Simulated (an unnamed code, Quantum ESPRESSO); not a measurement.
**GaP (F-43m): zone-centre phonons**

Aim: the zone-centre modes of GaP (F-43m).

Method: DFT PBE, scalar-relativistic, plane waves, JTH PAW pseudopotentials, in Quantum ESPRESSO 7.5.

Report form: the programs' logs are mostly left out.

**1. The structure**

It takes space group F-43m (No. 216, cubic). Conventional cell: a = 5.451 Å, b = 5.451 Å, c = 5.451 Å, α = 90.00°, β = 90.00°, γ = 90.00°. Nearest to Ga lie 4 P at 2.36 Å. P has 4 Ga at 2.36 Å nearest. Farther neighbours are not listed.

Coordinates:

```
CELL_PARAMETERS angstrom
-2.72525 0.00000 2.72525
0.00000 2.72525 2.72525
-2.72525 2.72525 0.00000
ATOMIC_POSITIONS crystal
Ga 0.00000 0.00000 0.00000
P 0.25000 0.25000 0.25000
```

**2. A first look**

A cheap run with smearing and empty bands tells whether the crystal has a gap, which decides between fixed occupations and smearing later on.

probe.in reads:

```
&CONTROL
  calculation = 'scf'
  prefix      = 'x'
  outdir      = './tmp'
  pseudo_dir  = './pseudo'
  tprnfor     = .true.
  tstress     = .true.
  verbosity   = 'high'
/
&SYSTEM
  ibrav       = 2
  celldm(1)   = 10.29995224
  nat         = 2
  ntyp        = 2
  ecutwfc     = 50.0
  ecutrho     = 250.0
  occupations = 'smearing'
  smearing    = 'gaussian'
  degauss     = 0.01
/
&ELECTRONS
  conv_thr         = 1.0d-07
  mixing_beta      = 0.7
  electron_maxstep = 100
/
ATOMIC_SPECIES
 Ga     69.7230  Ga.upf
 P      30.9738  P.upf
ATOMIC_POSITIONS crystal
 Ga     0.000000000   0.000000000   0.000000000
 P      0.250000000   0.250000000   0.250000000
K_POINTS automatic
 6 6 6 0 0 0
```

Run with:

```sh
> OMP_NUM_THREADS=1 mpirun -n 4 pw.x -nk 4 -in probe.in > probe.out
```

Numbers from this step:

| Quantity | Value |
| --- | --- |
| volume per atom | 20.24 Å³ |
| pressure | 2.277 GPa |
| gap on the k-mesh | 1.650 eV |

A gap of 1.6 eV opens on this mesh, so the crystal is taken as an insulator; the start stands at 2.3 GPa.

**3. Relaxation**

The harmonic expansion starts where the forces on the atoms vanish, and stress shifts the frequencies, so cell and atoms are relaxed with tight thresholds.

relax.in reads:

```
&CONTROL
  calculation   = 'vc-relax'
  prefix        = 'x'
  outdir        = './tmp'
  pseudo_dir    = './pseudo'
  tprnfor       = .true.
  tstress       = .true.
  forc_conv_thr = 2.0d-05
  etot_conv_thr = 1.0d-07
  nstep         = 40
/
&SYSTEM
  ibrav       = 2
  celldm(1)   = 10.29995224
  nat         = 2
  ntyp        = 2
  ecutwfc     = 50.0
  ecutrho     = 250.0
  occupations = 'fixed'
  nbnd        = 11
/
&ELECTRONS
  conv_thr         = 1.0d-11
  mixing_beta      = 0.7
  electron_maxstep = 100
/
&IONS
/
&CELL
  press_conv_thr = 0.1
/
ATOMIC_SPECIES
 Ga     69.7230  Ga.upf
 P      30.9738  P.upf
ATOMIC_POSITIONS crystal
 Ga     0.000000000   0.000000000   0.000000000
 P      0.250000000   0.250000000   0.250000000
K_POINTS automatic
 8 8 8 0 0 0
```

Run with:

```sh
> OMP_NUM_THREADS=1 mpirun -n 4 pw.x -nk 4 -in relax.in > relax.out
```

Relaxation path:

| step | energy less that of the first step (eV) | largest force (eV/Å) | pressure (GPa) | volume (Å³) |
| --- | --- | --- | --- | --- |
| 1 | 0.0000 | 0.0000 | 2.45 | 40.48 |
| 2 | -0.0061 | 0.0000 | 1.39 | 40.99 |
| 3 | -0.0090 | 0.0000 | 0.29 | 41.55 |
| 4 | -0.0091 | 0.0000 | 0.01 | 41.70 |
| 5 | -0.0091 | 0.0000 | 0.00 | 41.71 |
| 6 | -0.0098 | 0.0000 | -0.01 | 41.71 |

| conventional cell, symmetrised | before | after | change |
| --- | --- | --- | --- |
| a (Å) | 5.451 | 5.505 | +1.0 % |
| b (Å) | 5.451 | 5.505 | +1.0 % |
| c (Å) | 5.451 | 5.505 | +1.0 % |
| volume (Å³/atom) | 20.24 | 20.85 | +3.0 % |

Final coordinates:

```
CELL_PARAMETERS angstrom
-2.75247 0.00000 2.75247
0.00000 2.75247 2.75247
-2.75247 2.75247 0.00000
ATOMIC_POSITIONS crystal
Ga 0.00000 0.00000 0.00000
P 0.25000 0.25000 0.25000
```

The last row of the table of steps is pw.x's closing run on a basis chosen anew for the final cell, so its energy can jump.

Read from the output:

```yaml
volume_per_atom: 20.85 Å³
pressure: -0.006000 GPa
gap_on_the_k_mesh: 1.580 eV
```

The volume changes by +3.0 % from the cell with which this run began.

**4. Ground state**

The response is built on this ground state, so it is converged far tighter than an energy would need. With a gap, occupations are fixed, which also allows the response to an electric field.

scf.in reads:

```
&CONTROL
  calculation = 'scf'
  prefix      = 'x'
  outdir      = './tmp'
  pseudo_dir  = './pseudo'
  tprnfor     = .true.
  tstress     = .true.
/
&SYSTEM
  ibrav       = 2
  celldm(1)   = 10.40282893
  nat         = 2
  ntyp        = 2
  ecutwfc     = 50.0
  ecutrho     = 250.0
  occupations = 'fixed'
  nbnd        = 11
/
&ELECTRONS
  conv_thr         = 1.0d-12
  mixing_beta      = 0.7
  electron_maxstep = 100
/
ATOMIC_SPECIES
 Ga     69.7230  Ga.upf
 P      30.9738  P.upf
ATOMIC_POSITIONS crystal
 Ga     0.000000000   0.000000000   0.000000000
 P      0.250000000   0.250000000   0.250000000
K_POINTS automatic
 8 8 8 0 0 0
```

Run with:

```sh
> OMP_NUM_THREADS=1 mpirun -n 4 pw.x -nk 4 -in scf.in > scf.out
```

This step gave:

```
pressure : -0.007000 GPa
```

The cell stands at -0.0070 GPa, close enough for phonons.

**5. Linear response at Γ**

At q = 0 one unit cell holds all displacements; symmetry groups them into irreducible representations that are solved one by one. The response to a field gives ε∞ and the Born charges, which polar modes need.

ph.in reads:

```
phonons
&INPUTPH
  prefix = 'x'
  outdir = './tmp'
  fildyn = 'g.dyn'
  tr2_ph = 1.0d-18
  epsil  = .true.
/
0.000000000 0.000000000 0.000000000
```

Run with:

```sh
> OMP_NUM_THREADS=1 mpirun -n 4 ph.x -nk 4 -in ph.in > ph.out
```

This step gave:

- miss of the charge sum rule: 0.1177 e
- largest acoustic frequency at the zone centre before the sum rule: 7 cm⁻¹
- highest optical zone-centre mode (no LO-TO term): 344.9 cm⁻¹
- lowest optical zone-centre mode: 344.9 cm⁻¹
- mean high-frequency dielectric constant: 11.63
- largest Born charge in size (third of the trace): 2.322 e

Optical modes; normalised displacements of the dynamical-matrix file. The modes at Γ (shares of kinetic energy by element, %):

| mode | frequency (cm⁻¹) | symmetry | Ga % | P % |
| --- | --- | --- | --- | --- |
| 1 | 344.9 | T2 | 31 | 69 |
| 2 | 344.9 | T2 | 31 | 69 |
| 3 | 344.9 | T2 | 31 | 69 |

Displacements in mode 1 (344.9 cm⁻¹), the largest set to 1:
```
Ga1 -0.44  0.03 -0.36
P2   1.00 -0.07  0.81
```

Born charge (rows field, columns displacement), before the sum rule (e), principal values of the symmetric part by kind of site:

| atom | atoms with these values | low | middle | high | mean |
| --- | --- | --- | --- | --- | --- |
| Ga1 | 1 | 2.20 | 2.20 | 2.20 | 2.20 |
| P2 | 1 | -2.32 | -2.32 | -2.32 | -2.32 |

In full for P2:

```
-2.32  0.00  0.00
 0.00 -2.32  0.00
 0.00  0.00 -2.32
```

High-frequency dielectric tensor:

```
11.63  0.00  0.00
 0.00 11.63  0.00
 0.00  0.00 11.63
```

The acoustic modes at Γ come out as far as 7.0 cm⁻¹ from zero, where they should vanish, a small numerical error; the Born charges miss their sum rule by 0.12 e, too much: mesh or cutoff is short for the field response.

**6. Zone-centre analysis**

A rigid shift of the crystal must cost nothing, but grids and finite bases break this; the acoustic sum rule is imposed before the matrix is diagonalised again. With Born charges the intensities follow, and the static dielectric tensor.

dynmat.in reads:

```
&INPUT
  fildyn = 'g.dyn'
  asr    = 'simple'
  lperm  = .true.
/
```

Run with:

```sh
> dynmat.x -in dynmat.in > dynmat.out
```

This step gave:

- mean static dielectric constant: 14.00

Zone-centre frequencies as printed; negative means imaginary. Modes:

| mode | frequency (cm⁻¹) |
| --- | --- |
| 1 | 0 |
| 2 | 0 |
| 3 | 0 |
| 4 | 344.9 |
| 5 | 344.9 |
| 6 | 344.9 |

Degenerate modes summed, no LO-TO term. Infrared lines, with heights relative to the strongest:

| position (cm⁻¹) | lines merged | label | IR intensity, relative |
| --- | --- | --- | --- |
| 345 | 3 | T2 | 100 |

Static dielectric tensor (ions relaxed, fixed cell):

```
14.00  0.00  0.00
 0.00 14.00  0.00
 0.00  0.00 14.00
```

The rule moves no optical mode by more than 0.1 cm⁻¹.

**7. Sum rules set otherwise: a sum rule for molecules or wires on a crystal**

This rule also removes rotations, which suits molecules and not a crystal; it is tried to see the harm.

dynmat.in reads:

```
&INPUT
  fildyn = 'g.dyn'
  asr    = 'zero-dim'
  lperm  = .true.
/
```

Run with:

```sh
> dynmat.x -in dynmat.in > dynmat.out
```

The program raised no error, yet the settings are not those of a careful run.

The fault: a sum rule for molecules or wires on a crystal; 2 optical modes are projected out to zero frequency, as if they were rotations, and the static dielectric tensor is spoilt.

For a crystal the rule has to be 'simple' or 'crystal'.

Zone-centre frequencies as printed; negative means imaginary. Modes:

| mode | frequency (cm⁻¹) |
| --- | --- |
| 1 | 0 |
| 2 | 0 |
| 3 | 0 |
| 4 | 0 |
| 5 | 0 |
| 6 | 344.9 |

**8. Sum rules set otherwise (asr crystal)**

The rule can be imposed in more than one way; the choices should agree where the raw error is small.

dynmat.in reads:

```
&INPUT
  fildyn = 'g.dyn'
  asr    = 'crystal'
  lperm  = .true.
/
```

Run with:

```sh
> dynmat.x -in dynmat.in > dynmat.out
```

Numbers from this step:

```yaml
mean_static_dielectric_constant: 13.99
```

Zone-centre frequencies as printed; negative means imaginary. Modes:

| mode | frequency (cm⁻¹) |
| --- | --- |
| 1 | 0 |
| 2 | 0 |
| 3 | 0 |
| 4 | 344.9 |
| 5 | 344.9 |
| 6 | 344.9 |

Against the first rule no mode moves by more than 0.1 cm⁻¹.

**9. The LO-TO splitting (1 0 0)**

A longitudinal polar mode sets up a macroscopic field that stiffens it; the term hangs on the direction from which q goes to zero.

dynmat.in reads:

```
&INPUT
  fildyn = 'g.dyn'
  asr    = 'simple'
  q(1)   = 1.0
  q(2)   = 0.0
  q(3)   = 0.0
/
```

Run with:

```sh
> dynmat.x -in dynmat.in > dynmat.out
```

This step gave:

| Item | Value |
| --- | --- |
| highest mode moved by the LO-TO term | 378.4 cm⁻¹ |

Zone-centre frequencies as printed; negative means imaginary. Modes:

| mode | frequency (cm⁻¹) |
| --- | --- |
| 1 | 0 |
| 2 | 0 |
| 3 | 0 |
| 4 | 344.9 |
| 5 | 344.9 |
| 6 | 378.4 |

The field moves one mode, from 345 to 378 cm⁻¹; the others stay.

**10. Cross-check with the unnamed code**

The same cell goes through another code, with its own cutoff. The potentials differ. Its k mesh is centred on Γ.

This step: DFT PBE, scalar-relativistic, plane waves, PAW (unnamed code).

input.yaml reads:

```yaml
crystal:
  lattice:
    - [-2.7524699981, 0.0, 2.7524699981]
    - [0.0, 2.7524699981, 2.7524699981]
    - [-2.7524699981, 2.7524699981, 0.0]
  atoms:
    - { symbol: Ga, position: [0.0, 0.0, 0.0] }
    - { symbol: P, position: [0.25, 0.25, 0.25] }
kpoints:
  mp_grid: { grid: [8, 8, 8] }
hamiltonian:
  xc: pbe
scf:
  occupations: { method: fixed }
output:
  eigenvalues: true
phonons:
  method: dfpt
  dielectric: true
  rigid_motions: translations
```

Run with:

```sh
> dft run input.yaml --threads 4 --pin off --max-ram 8192MiB --backend cpu --events-out ev --progress --plain --runs-dir out
```

Elapsed: 25 s, on 4 threads; peak memory 0.55 GiB; 90 s of CPU time.

Read from the output:

```yaml
gap_on_the_k_mesh: 1.583 eV
sum_rule_residual_before_enforcement: 9.84e-5 eV/Å²
miss_of_the_charge_sum_rule: 1.97e-4 e
estimated_error_of_the_dielectric_tensor: 0.02893
estimated_error_of_the_born_charges: 0.01359 e
mean_high_frequency_dielectric_constant: 10.62
largest_born_charge_in_size_third_of_the_trace: 2.196 e
mean_static_dielectric_constant: 12.85
highest_mode_moved_by_the_lo_to_term: 379.4 cm⁻¹
```

Transverse modes. Lines of the infrared spectrum (strongest = 100):

| position (cm⁻¹) | label | IR intensity ((D/Å)²/amu), degenerate modes summed, relative |
| --- | --- | --- |
| 345 | T2 | 100 |

The log warns that the force constants on this k mesh are to be taken as unconverged.

**11. The two compared: QE JTH and the unnamed code, PAW**

Worked out from the results:

```yaml
root_mean_square_difference: 0.07 cm⁻¹
largest_difference: 0.07 cm⁻¹
```

Frequencies side by side, by row:

| q (reciprocal lattice) | mode | QE JTH (cm⁻¹) | unnamed code, PAW (cm⁻¹) |
| --- | --- | --- | --- |
| 0 0 0 | 1 | 0 | 0 |
| 0 0 0 | 2 | 0 | 0 |
| 0 0 0 | 3 | 0 | 0 |
| 0 0 0 | 4 | 344.9 | 344.9 |
| 0 0 0 | 5 | 344.9 | 344.9 |
| 0 0 0 | 6 | 344.9 | 344.9 |

The two runs side by side. Further quantities:

| quantity | QE JTH | unnamed code, PAW |
| --- | --- | --- |
| mean ε∞ | 11.63 | 10.62 |
| largest Born charge in size (e; the first before, the second after the charge sum rule) | 2.322 | 2.196 |

At the zone centre the largest difference (acoustic modes at Γ apart) is 0.02 % of the highest mode; ε∞ differs by 9.5 %.

**12. Results**

```yaml
space_group_after_relaxation: F-43m
volume_per_atom: 20.9 Å³
gap_on_the_k_mesh: 1.58 eV
highest_optical_zone_centre_mode_no_lo_to_term: 344.9 cm⁻¹
highest_mode_moved_by_the_lo_to_term_probably_not_converged_in_the_k_mesh: 378.4 cm⁻¹
mean_high_frequency_dielectric_constant_probably_not_converged_in_the_k_mesh: 11.6
largest_born_charge_in_size_third_of_the_trace_probably_not_converged_in_the_k_mesh: 2.32 e
mean_static_dielectric_constant_probably_not_converged_in_the_k_mesh: 14.0
imaginary_optical_modes_at_the_zone_centre_no_q_mesh_in_this_session: none
largest_difference_from_dft_paw: 0.07 cm⁻¹
```

**Reading.** At the PBE level the optical modes of GaP (F-43m) at the zone centre (no LO-TO term) lie at 345 cm⁻¹. Along the directions run, the highest mode that the macroscopic field moves lies at 378 cm⁻¹. Lattice motion raises the mean dielectric constant from 11.63 to 14.00. The Born charges miss their sum rule by 0.12 e, a sign that the k mesh or the cutoff is short for the field response. ε∞, the Born charges and what follows from them are probably not converged in the k mesh. The Lyddane-Sachs-Teller relation holds: (ωLO/ωTO)² is 1.20 and ε₀/ε∞ is 1.20. QE JTH and the unnamed code, PAW agree to 0.07 cm⁻¹ (0.02 % of the highest mode compared) on all solved modes but the acoustic ones at Γ, without the LO-TO term. The highest LO mode, which hangs on the field response, is 378 against 379 cm⁻¹. The mean ε∞ is 11.63 against 10.62: the first is summed on the ground state's k mesh, while the unnamed code refines the mesh of its field response, and the potentials differ. These are harmonic frequencies at zero temperature: anharmonic shifts and linewidths and thermal expansion are left out. The unnamed code's log warns that force constants on this k mesh are to be taken as unconverged, an error that the frequencies of both programs share.

[Host names and launcher messages were left out of these logs when they were recorded.]

[Logs are printed without paths, hosts, clocks, repeated set-up lines and the standing remarks that a program may print on its own settings, such as how far it seeks lower states.]

[Hosts, paths, dates, database ids (printed as entryN), source tags and the programs' standing remarks are cut or masked in the printed files.]
